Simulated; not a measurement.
# LaHg (Pm-3m): following an unstable mode, part 2 of 2

Wanted: the energy along a soft mode of LaHg (Pm-3m) and the structure at the end.

DFT PBEsol, scalar-relativistic, plane waves, PAW; PAW set soft_1.

So far, highest frequency on the path or at a solved wavevector (cm⁻¹): step 2 (the dispersion) 108. Also lowest frequency on the path (cm⁻¹): step 2 -25.1.

**5. Energy along the mode, all amplitudes (two of the runs are shown above)**

An imaginary frequency means negative curvature, so the energy should fall and then rise again as anharmonic terms take over.

Numbers from this step:

* depth at the lowest point sampled: 2.879 meV/atom
* largest atomic shift at that point: 0.22 Å

Table of energy from the parent by largest atomic shift:

| largest atomic shift (Å) | energy from the parent (meV/atom) |
| --- | --- |
| 0.000 | 0 |
| 0.040 | -0.246 |
| 0.080 | -0.887 |
| 0.140 | -2.11 |
| 0.220 | -2.88 |
| 0.320 | 1.07 |
| 0.450 | 25.9 |

Displacement at unit largest shift by atom:

| atom | x (Å) | y (Å) | z (Å) | size |
| --- | --- | --- | --- | --- |
| La1 | 0.00 | -0.73 | 0.00 | 0.73 |
| La2 | 0.00 | 0.73 | 0.00 | 0.73 |
| Hg3 | 0.00 | 0.00 | -1.00 | 1.00 |
| Hg4 | 0.00 | 0.00 | 1.00 | 1.00 |

The lowest of the steps tried is at 0.22 Å, 2.88 meV/atom below the parent; the bottom of the well need not coincide with a step.

**6. Relaxation from the frozen mode**

Starting from the lowest point found, all atoms and the cell are let go, so that strain and other modes of the same symmetry can join in.

input.yaml

```yaml
crystal:
  lattice:
    - [-3.836386976, 0.0, 0.0]
    - [0.0, -3.836386976, -3.836386976]
    - [0.0, -3.836386976, 3.836386976]
  atoms:
    - { symbol: La, position: [0.5, 0.0209465791, 0.5209465791] }
    - { symbol: La, position: [0.5, 0.4790534209, -0.0209465791] }
    - { symbol: Hg, position: [0.0, 0.5286728113, 0.4713271887] }
    - { symbol: Hg, position: [0.0, -0.0286728113, 0.0286728113] }
kpoints:
  mp_grid: { grid: [12, 8, 8] }
hamiltonian:
  xc: pbesol
  pseudopotentials: { kind: paw, paw: { folder: soft_1 }, xc_functional: pbe }
scf:
  occupations: { method: methfessel_paxton, width: 0.2 }
output:
  forces: true
  stress: true
  eigenvalues: true
relax:
  adjacent_minimum: "off"
  f_tol: 0.002
  max_steps: 120
  cell: { stress_tol: 0.03 }
```

On the command line:

```
$ dft run input.yaml --threads 4 --pin off --max-ram 10240MiB --backend cpu --events-out ev --progress --plain --runs-dir out
```

Numbers of over 12 decimals in the logs are rounded to 6 here.

Log:

```text
[...]
Crystal: 4 atoms, lattice volume = 112.927 Å³
Basis set: ecut = 420 eV, 2233 PW (Γ), exchange–correlation on 54×80×80 points (8 copies of the dense FFT grid, shifted against one another)
Bands: 38, of which v1, the nominal top of the filled ones, is band 31 counted from 1 (30 counted from 0)
Symmetry: 8 space group operations
[...]
k-points: 147 of 768
[...]
SCF iter   1: F=—  HF=-39672.223349 eV  |F-HF|=—  |Δ(HF+E_count)|=         —  Δρ=1.25e-1  dr2=3.85e1  ethr=3.10e-3  ⟨swp⟩=4.5  Hψ=43746  notcnv=0
[...]
SCF iter  10: F=-39665.079542 eV  HF=-39665.079542 eV  |F-HF|=4.95e-9  |Δ(HF+E_count)|=   1.84e-8  S|Δr|=    0.00e0  Δρ=1.73e-6  dr2=7.62e-9  ethr=1.61e-10  ⟨swp⟩=11.3  Hψ=34905  notcnv=0
SCF 1 converged in 10 iterations: F = -39665.079542 eV  dr2 = 7.62e-9
[...]
relax step   1: F+E_penalty+E_count = -39665.07954223 eV  Δ(F+E_penalty+E_count) = +0.000e0 eV  max|allowed force component| = 7.579e-3 eV/Å  Δτ_max = 0.0000 Å  P = -0.617 GPa  Ω = 112.927 Å³  (10 SCF iters, dr2 threshold 1.00e-7 eV, accepted)
Crystal: 4 atoms, lattice volume = 111.142 Å³
Basis set: ecut = 420 eV, 2129 PW (Γ), exchange–correlation on 54×80×80 points (8 copies of the dense FFT grid, shifted against one another)
Bands: 45, of which v1, the nominal top of the filled ones, is band 31 counted from 1 (30 counted from 0)
[...]
iter 1 solved again at ethr=1.32e-5 eV; its pass at ethr=3.10e-3 eV (dr2=8.17e-3 eV) is discarded
[...]
SCF iter   5: F=-39665.083305 eV  HF=-39665.083305 eV  |F-HF|=1.72e-7  |Δ(HF+E_count)|=   7.29e-7  S|Δr|=    0.00e0  Δρ=1.63e-5  dr2=3.50e-7  ethr=6.45e-10  ⟨swp⟩=8.3  Hψ=35005  notcnv=0
SCF 2 converged in 5 iterations: F = -39665.083305 eV  dr2 = 3.50e-7
relax step   2: F+E_penalty+E_count = -39665.08330487 eV  Δ(F+E_penalty+E_count) = -3.763e-3 eV  max|allowed force component| = 3.248e-2 eV/Å  Δτ_max = 0.0024 Å  P = +0.315 GPa  Ω = 111.142 Å³  energy of the carried Pulay correction = +2.468e-4 eV  (5 SCF iters, dr2 threshold 4.00e-7 eV, accepted)
Crystal: 4 atoms, lattice volume = 111.348 Å³
Basis set: ecut = 420 eV, 2153 PW (Γ), exchange–correlation on 54×80×80 points (8 copies of the dense FFT grid, shifted against one another)
[...]
SCF iter   5: F=-39665.085941 eV  HF=-39665.085941 eV  |F-HF|=1.39e-7  |Δ(HF+E_count)|=   2.17e-6  S|Δr|=    0.00e0  Δρ=1.64e-5  dr2=3.45e-7  ethr=6.45e-10  ⟨swp⟩=6.6  Hψ=36610  notcnv=0
SCF 3 converged in 5 iterations: F = -39665.085941 eV  dr2 = 3.45e-7
relax step   3: F+E_penalty+E_count = -39665.08594058 eV  Δ(F+E_penalty+E_count) = -2.636e-3 eV  max|allowed force component| = 1.435e-2 eV/Å  Δτ_max = 0.0119 Å  P = +0.112 GPa  Ω = 111.348 Å³  energy of the carried Pulay correction = +2.181e-4 eV  (5 SCF iters, dr2 threshold 4.00e-7 eV, accepted)
[...]
relax step   4: F+E_penalty+E_count = -39665.08857265 eV  Δ(F+E_penalty+E_count) = -2.632e-3 eV  max|allowed force component| = 6.525e-2 eV/Å  Δτ_max = 0.0641 Å  P = -0.230 GPa  Ω = 110.853 Å³  energy of the carried Pulay correction = +2.871e-4 eV  (7 SCF iters, dr2 threshold 1.68e-7 eV, accepted)
[...]
relax step   5: F+E_penalty+E_count = -39665.09013132 eV  Δ(F+E_penalty+E_count) = -1.559e-3 eV  max|allowed force component| = 1.340e-2 eV/Å  Δτ_max = 0.0376 Å  P = -0.051 GPa  Ω = 111.153 Å³  energy of the carried Pulay correction = +2.453e-4 eV  (7 SCF iters, dr2 threshold 3.11e-7 eV, accepted)
[...]
relax step   6: F+E_penalty+E_count = -39665.09043253 eV  Δ(F+E_penalty+E_count) = -3.012e-4 eV  max|allowed force component| = 5.138e-3 eV/Å  Δτ_max = 0.0114 Å  P = -0.017 GPa  Ω = 110.951 Å³  energy of the carried Pulay correction = +2.734e-4 eV  (7 SCF iters, dr2 threshold 2.06e-8 eV, accepted)
[...]
relax step   7: F+E_penalty+E_count = -39665.09049153 eV  Δ(F+E_penalty+E_count) = -5.900e-5 eV  max|allowed force component| = 6.103e-4 eV/Å  Δτ_max = 0.0032 Å  P = +0.002 GPa  Ω = 110.887 Å³  energy of the carried Pulay correction = +2.824e-4 eV  (6 SCF iters, dr2 threshold 3.41e-9 eV, accepted)
Basis set: ecut = 420 eV, 2141 PW (Γ), exchange–correlation on 50×80×80 points (8 copies of the dense FFT grid, shifted against one another)
[...]
SCF iter   6: F=-39665.090264 eV  HF=-39665.090264 eV  |F-HF|=7.28e-12  |Δ(HF+E_count)|=  7.28e-12  S|Δr|=    0.00e0  Δρ=2.48e-8  dr2=1.51e-12  ethr=1.00e-12  ⟨swp⟩=5.8  Hψ=27075  notcnv=0
SCF 8 converged in 6 iterations: F = -39665.090264 eV  dr2 = 1.51e-12
relax step   8: F+E_penalty+E_count = -39665.09026354 eV  Δ(F+E_penalty+E_count) = +2.280e-4 eV  max|allowed force component| = 6.149e-4 eV/Å  Δτ_max = 0.0000 Å  P = +0.001 GPa  Ω = 110.887 Å³  stress off target by 1.01e-2 GPa  SCF on the basis re-selected at this cell (its energy is not comparable with the rows above)  (6 SCF iters)
basis re-selected at this cell: Δ(F+E_penalty+E_count) = +2.280e-4 eV, ΔP = -0.001 GPa vs the last step (what re-selecting the basis moved, of the pressure what is left beyond the Pulay correction that the steps carried, after the strain that the cell walked since its last selection, with what the two solves' SCF thresholds leave and, on support functions, any second-order correction that the steps lacked; it is no measure of the basis error at this ecutwfc). The dense FFT grid was sized anew with the basis: this SCF ran on 25×40×40 points, the steps before it on 27×40×40, so part of this shift can come from that change (see relax.cell in the input reference). [rest of the remark cut]
SCF converged after 6 iterations
[...]
Free energy (F): -39665.090264 eV
[...]
Internal energy: -39665.087932 eV  (E = F + TS)
E sigma→0 (E₀):  -39665.089681 eV
Entropy (-TS):   -0.002332 eV (-0.583 meV/atom)
Fermi energy:    14.019982 eV
[...]
--- Forces (eV/Å), atoms counted from 1 ---
  atom   1  La     0.00000000     0.00005694     0.00000000
  atom   2  La     0.00000000    -0.00005694     0.00000000
  atom   3  Hg     0.00000000     0.00000000    -0.00061486
  atom   4  Hg     0.00000000     0.00000000     0.00061486
  max |Σ_I F_I| component: 0.00e0 eV/Å
--- Stress (GPa, compression-positive) ---
       -0.007843       0.000000       0.000000
        0.000000       0.010090       0.000000
        0.000000       0.000000      -0.000255
  P = ⅓ Tr σ = 0.0007 GPa (0.007 kbar)
--- Band table (eV; the first three rows and the last of 147) ---
  k-point 0: bands = [... 27 lower, 9.1307, 13.4961, 13.8262, 14.3026, 14.3684, 14.6474, 15.5235, 15.5296, ... 10 higher]
  k-point 1: bands = [... 27 lower, 9.1484, 13.3875, 13.8404, 13.9833, 14.5234, 14.7735, 15.3851, 15.4903, ... 10 higher]
  k-point 2: bands = [... 27 lower, 9.1526, 13.0465, 13.8288, 13.9169, 14.5528, 14.7397, 15.0748, 15.4386, ... 10 higher]
  k-point 146: bands = [... 27 lower, 9.4402, 13.5695, 14.2402, 14.2935, 14.3312, 14.7550, 15.2345, 15.4963, ... 10 higher]
--- Relaxed structure (7 steps of the walk, 7 accepted, 1 SCFs on fresh bases) ---
  F+E_penalty+E_count = -39665.09026354 eV   max|allowed force component| = 6.149e-4 eV/Å   (the final SCF, on the basis selected at the relaxed cell)
  cell:  # Å, volume = 110.8868 Å³
    - [-3.687363, 0.0, 0.0]
    - [0.0, -3.901732, -3.853690]
    - [0.0, -3.901732, 3.853690]
  atoms:
    - { symbol: La, position: [0.5, 0.026988, 0.526988] }
    - { symbol: La, position: [0.5, 0.473012, -0.026988] }
    - { symbol: Hg, position: [0, 0.535638, 0.464362] }
    - { symbol: Hg, position: [0, -0.035638, 0.035638] }
```

It took 48 s on 4 threads of AMD EPYC 9R14 (Zen 4), shared host; peak memory 0.93 GiB; 3.1 min of CPU time.

The steps of the relaxation:

| step | energy less that of the first step (eV) | largest force component (eV/Å) | pressure (GPa) | volume (Å³) |
| --- | --- | --- | --- | --- |
| 1 | 0.0000 | 0.0076 | -0.62 | 112.93 |
| 2 | -0.0038 | 0.0325 | 0.32 | 111.14 |
| 3 | -0.0064 | 0.0144 | 0.11 | 111.35 |
| 4 | -0.0090 | 0.0652 | -0.23 | 110.85 |
| 5 | -0.0106 | 0.0134 | -0.05 | 111.15 |
| 6 | -0.0109 | 0.0051 | -0.02 | 110.95 |
| 7 | -0.0110 | 0.0006 | 0.00 | 110.89 |
| 8* | -0.0107 | 0.0006 | 0.00 | 110.89 |

Relaxation steps marked * repeat the geometry before them on a plane-wave basis chosen anew for their cell, so energy and pressure can jump there.

Forces are held to the 8 operations that the run works with; a distortion that breaks them can't arise in this run.

| conventional cell, symmetrised | before | after | change |
| --- | --- | --- | --- |
| a (Å) | 7.673 | 7.707 | +0.5 % |
| b (Å) | 7.673 | 7.803 | +1.7 % |
| c (Å) | 3.836 | 3.687 | -3.9 % |
| volume (Å³/atom) | 28.23 | 27.72 | -1.8 % |

The atoms that moved most (Å, as changes of fractional coordinates times the final cell):

| atom | dx | dy | dz | length |
| --- | --- | --- | --- | --- |
| Hg4 | 0.000 | 0.000 | 0.054 | 0.054 |
| Hg3 | 0.000 | 0.000 | -0.054 | 0.054 |
| La2 | 0.000 | 0.047 | 0.000 | 0.047 |
| La1 | 0.000 | -0.047 | 0.000 | 0.047 |

Numbers from this step:

```
pressure        : 6.64e-4 GPa
volume per atom : 27.72 Å³
```

The distorted start has space group Cmmm; the relaxation ends in Cmmm.

**7. The new phase in its own primitive cell**

The relaxed structure is symmetrised, reduced to its primitive cell and relaxed tightly, as its phonons need.

input.yaml, the sections that differ from step 6:

```yaml
crystal:
  lattice:
    - [3.8536896419, -3.9017315727, 0.0]
    - [3.8536896419, 3.9017315727, 0.0]
    - [0.0, 0.0, 3.6873631455]
  atoms:
    - { symbol: La, position: [0.2230123203, 0.7769876797, 0.5] }
    - { symbol: La, position: [0.7769876797, 0.2230123203, 0.5] }
    - { symbol: Hg, position: [0.2856377725, 0.2856377725, 0.0] }
    - { symbol: Hg, position: [0.7143622275, 0.7143622275, 0.0] }
kpoints:
  mp_grid: { grid: [8, 8, 12] }
relax:
  adjacent_minimum: "off"
  f_tol: 0.001
  max_steps: 60
  cell: { stress_tol: 0.01 }
# hamiltonian, scf, output: as in step 6
```

Log:

```text
[...]
Crystal: 4 atoms, lattice volume = 110.887 Å³
Basis set: ecut = 420 eV, 2141 PW (Γ), exchange–correlation on 80×80×50 points (8 copies of the dense FFT grid, shifted against one another)
Bands: 38, of which v1, the nominal top of the filled ones, is band 31 counted from 1 (30 counted from 0)
Symmetry: 8 space group operations
[...]
k-points: 147 of 768
[...]
--- Relaxed structure (4 steps of the walk, 3 accepted, 1 SCFs on fresh bases) ---
[...]
cell:  # Å, volume = 110.8634 Å³
    - [3.853192, -3.904354, 0.0]
    - [3.853192, 3.904354, 0.0]
    - [0.0, 0.0, 3.684584]
  atoms:
    - { symbol: La, position: [0.222948, 0.777052, 0.5] }
    - { symbol: La, position: [0.777052, 0.222948, 0.5] }
    - { symbol: Hg, position: [0.285774, 0.285774, 0.0] }
    - { symbol: Hg, position: [0.714226, 0.714226, 0.0] }
[key lines of the parts left out:]
SCF converged after 5 iterations
Free energy (F): -39665.090269 eV
Fermi energy:    14.023178 eV
P = ⅓ Tr σ = 0.0058 GPa (0.058 kbar)
```

Wall time 30 s (4 threads); peak memory 0.94 GiB.

Little changed from the start: no atom moved by 0.005 Å and no cell edge by 0.1 %.

Numbers from this step:

```yaml
pressure: 0.005822 GPa
```

The largest force component left is 0.55 meV/Å and the pressure is 0.006 GPa, within the tolerances set. The cell now holds 27.72 Å³/atom.

**8. Modes of the new phase, k-mesh 8×8×12**

A relaxed structure may still be a saddle point, so its zone-centre modes are computed. No field response is asked, since the mesh shows no gap.

input.yaml, the sections that differ from step 7:

```yaml
crystal:
  lattice:
    - [3.8531921101, -3.9043539262, 0.0]
    - [3.8531921101, 3.9043539262, 0.0]
    - [0.0, 0.0, 3.6845841254]
  atoms:
    - { symbol: La, position: [0.2229484234, 0.7770515766, 0.5] }
    - { symbol: La, position: [0.7770515766, 0.2229484234, 0.5] }
    - { symbol: Hg, position: [0.2857741205, 0.2857741205, 0.0] }
    - { symbol: Hg, position: [0.7142258795, 0.7142258795, 0.0] }
output:
  eigenvalues: true
phonons:
  method: dfpt
# kpoints, hamiltonian, scf: as in step 7
# relax: removed
```

Log:

```text
zone centre: on kpoints.mp_grid the ground state, and the responses unless they are solved on pairs of k-points, stand on 238 of the mesh's 768 k-points, reduced under 2 symmetry operations, with k and −k counted as one. Each operation leaves every solved displacement unchanged or reverses it
[...]
Crystal: 4 atoms, lattice volume = 110.863 Å³
Basis set: ecut = 420 eV, 2149 PW (Γ), exchange–correlation on 80×80×50 points (8 copies of the dense FFT grid, shifted against one another)
Bands: 38, of which v1, the nominal top of the filled ones, is band 31 counted from 1 (30 counted from 0)
Symmetry: 8 space group operations
k-points: 238 of 768 (irreducible under 2 space group operations, time reversal used)
[...]
SCF iter   1: F=—  HF=-39672.682517 eV  |F-HF|=—  |Δ(HF+E_count)|=         —  Δρ=1.30e-1  dr2=4.19e1  ethr=3.10e-3  ⟨swp⟩=5.9  Hψ=117531  notcnv=0  defer=32
[...]
SCF iter  13: F=-39665.090269 eV  HF=-39665.090269 eV  |F-HF|=0.00e0  |Δ(HF+E_count)|=  1.46e-11  S|Δr|=    0.00e0  Δρ=2.98e-8  dr2=1.29e-12  ethr=1.00e-12  ⟨swp⟩=13.5  Hψ=75027  notcnv=0
SCF 1 converged in 13 iterations: F = -39665.090269 eV  dr2 = 1.29e-12
[...]
DFPT response loops at Γ: preconditioner auto → Kerker (q_TF=auto, 2.476 Å⁻¹) (partly filled bands, converged f_vac=0.000); β = 1.00, the filter's whole step (`scf.mixing.beta` (0.50) is not read by the response loops under this deck's `scf.mixing.preconditioner`; to damp them name `kerker` or `kerker_dos`, under which they read `scf.mixing.beta`, and type it under 1.00, their step now; both keys bind the ground state too); Broyden in place of MSR1
SCF converged after 13 iterations
[...]
Free energy (F): -39665.090269 eV
[...]
Internal energy: -39665.088127 eV  (E = F + TS)
E sigma→0 (E₀):  -39665.089734 eV
Entropy (-TS):   -0.002142 eV (-0.536 meV/atom)
Fermi energy:    14.023178 eV
[...]
--- Band table (eV; the first three rows and the last of 238) ---
  k-point 0: bands = [... 27 lower, 9.1315, 13.4978, 13.8274, 14.3071, 14.3670, 14.6502, 15.5279, 15.5312, ... 24 higher]
  k-point 1: bands = [... 27 lower, 9.1793, 13.4329, 13.9071, 14.0622, 14.4623, 14.5426, 15.5049, 15.5238, ... 24 higher]
  k-point 2: bands = [... 27 lower, 9.3333, 13.1319, 13.5058, 14.0672, 14.1945, 14.9777, 15.3332, 15.3621, ... 24 higher]
  k-point 237: bands = [... 27 lower, 9.4488, 13.5713, 14.2444, 14.2973, 14.3349, 14.7586, 15.2399, 15.5007, ... 24 higher]
--- Phonons (Γ-DFPT): 6 representative perturbations + reference, on 238 of 768 k-points (Σ response iterations 18) ---
  k mesh reduced under 2 symmetry operations, with k and −k counted as one. Each operation leaves every solved displacement unchanged or reverses it
  ASR residual: 1.751e-4 → 0.000e0 eV/Å²; symmetrization residual: 3.535e-5 eV/Å²
  ASR residual per site (eV/Å²): 1.75e-4 1.75e-4 1.40e-4 1.40e-4
  Γ frequencies (cm⁻¹): 0.00 0.00 0.00 7.97 40.67 52.33 59.80 81.68 88.14 91.19 107.58 111.67
  non-analytic LO–TO correction: not included (Born effective charges unavailable; polar crystals: no LO–TO splitting at Γ)
```

It took 2.1 min on 4 threads; peak memory 3.7 GiB.

This step gave:

| Quantity | Value |
| --- | --- |
| sum-rule residual before enforcement | 1.75e-4 eV/Å² |
| point group | mmm |
| highest optical mode at the zone centre (no LO-TO term) | 111.7 cm⁻¹ |
| lowest optical zone-centre mode | 7.97 cm⁻¹ |

Patterns of degenerate modes are one choice out of their space. Modes at Γ, with each element's share of the kinetic energy:

| mode | frequency (cm⁻¹) | symmetry | La % | Hg % |
| --- | --- | --- | --- | --- |
| 1 | 0.0 | acoustic | 41 | 59 |
| 2 | 0.0 | acoustic | 41 | 59 |
| 3 | 0.0 | acoustic | 41 | 59 |
| 4 | 8.0 | B1g | 31 | 69 |
| 5 | 40.7 | Ag | 31 | 69 |
| 6 | 52.3 | B2g | 0 | 100 |
| 7 | 59.8 | B3g | 100 | 0 |
| 8 | 81.7 | B1u | 59 | 41 |
| 9 | 88.1 | B3u | 59 | 41 |
| 10 | 91.2 | B2u | 59 | 41 |
| 11 | 107.6 | B1g | 69 | 31 |
| 12 | 111.7 | Ag | 69 | 31 |

Displacements in mode 5 (40.7 cm⁻¹), the largest set to 1:
```
La1  0.00 -0.80  0.00
La2  0.00  0.80  0.00
Hg3 -1.00  0.00  0.00
Hg4  1.00  0.00  0.00
```

Displacements in mode 12 (111.7 cm⁻¹), the largest set to 1:
```
La1  0.00  1.00  0.00
La2  0.00 -1.00  0.00
Hg3 -0.55  0.00  0.00
Hg4  0.55  0.00  0.00
```

Before it was imposed, the acoustic sum rule was missed by 1.8e-4 eV/Å². Small misses are needed for a sound result but don't prove that mesh and cutoff are converged. The lowest optical mode is real, 8.0 cm⁻¹.

**9. Summary of results**

```yaml
unstable_mode_of_the_parent: q = (0, -0.5, -0.5), 25i cm⁻¹
depth_at_the_lowest_point_sampled: 2.88 meV/atom
largest_atomic_shift_at_that_point: 0.22 Å
space_group_reached_within_0p01_a: Cmmm
energy_gained_over_the_parent_first_relaxation_on_the_mesh_of_the_frozen_mode: 6.16 meV/atom
volume_per_atom_phase_reached: 27.7 Å³
lowest_optical_zone_centre_mode_phase_reached: 8.0 cm⁻¹
highest_optical_mode_at_the_zone_centre_no_lo_to_term_phase_reached: 112 cm⁻¹
```

What this shows: Along this mode the structure falls into Cmmm, 6.16 meV/atom below the parent. At the parent's cell the well is 2.879 meV/atom deep on the steps tried, with its lowest point at a shift of 0.22 Å. Relaxing atoms and cell changes the gain by +3.28 meV/atom against the lowest step (energies at zero smearing). The new phase has no imaginary mode at the zone centre of its cell; other wavevectors were not checked. Of the 3 patterns followed to their end from this parent, this one ends 4.03 meV/atom above the lowest, Pmma. Each path keeps the symmetry of its pattern, so a lower phase may lie along a pattern not tried. With no gap, or one that is small against the smearing, the frequencies hang on the k mesh and the smearing, most of all near Kohn anomalies. The phonon runs are without spin polarisation, although the cell has an odd electron count. An optical mode within 15 cm⁻¹ of zero is at the mercy of small errors in the force constants, and even its sign is uncertain. Spin-orbit coupling is left out, which can matter for the heavy elements here. The PAW files were made for PBE and serve the other functionals too.

[Logs are printed without paths, hosts, clocks, repeated set-up lines and the standing remarks that a program may print on its own settings, such as how far it seeks lower states.]

[Hosts, paths, dates, database ids (printed as entryN), source tags and the programs' standing remarks are cut or masked in the printed files.]
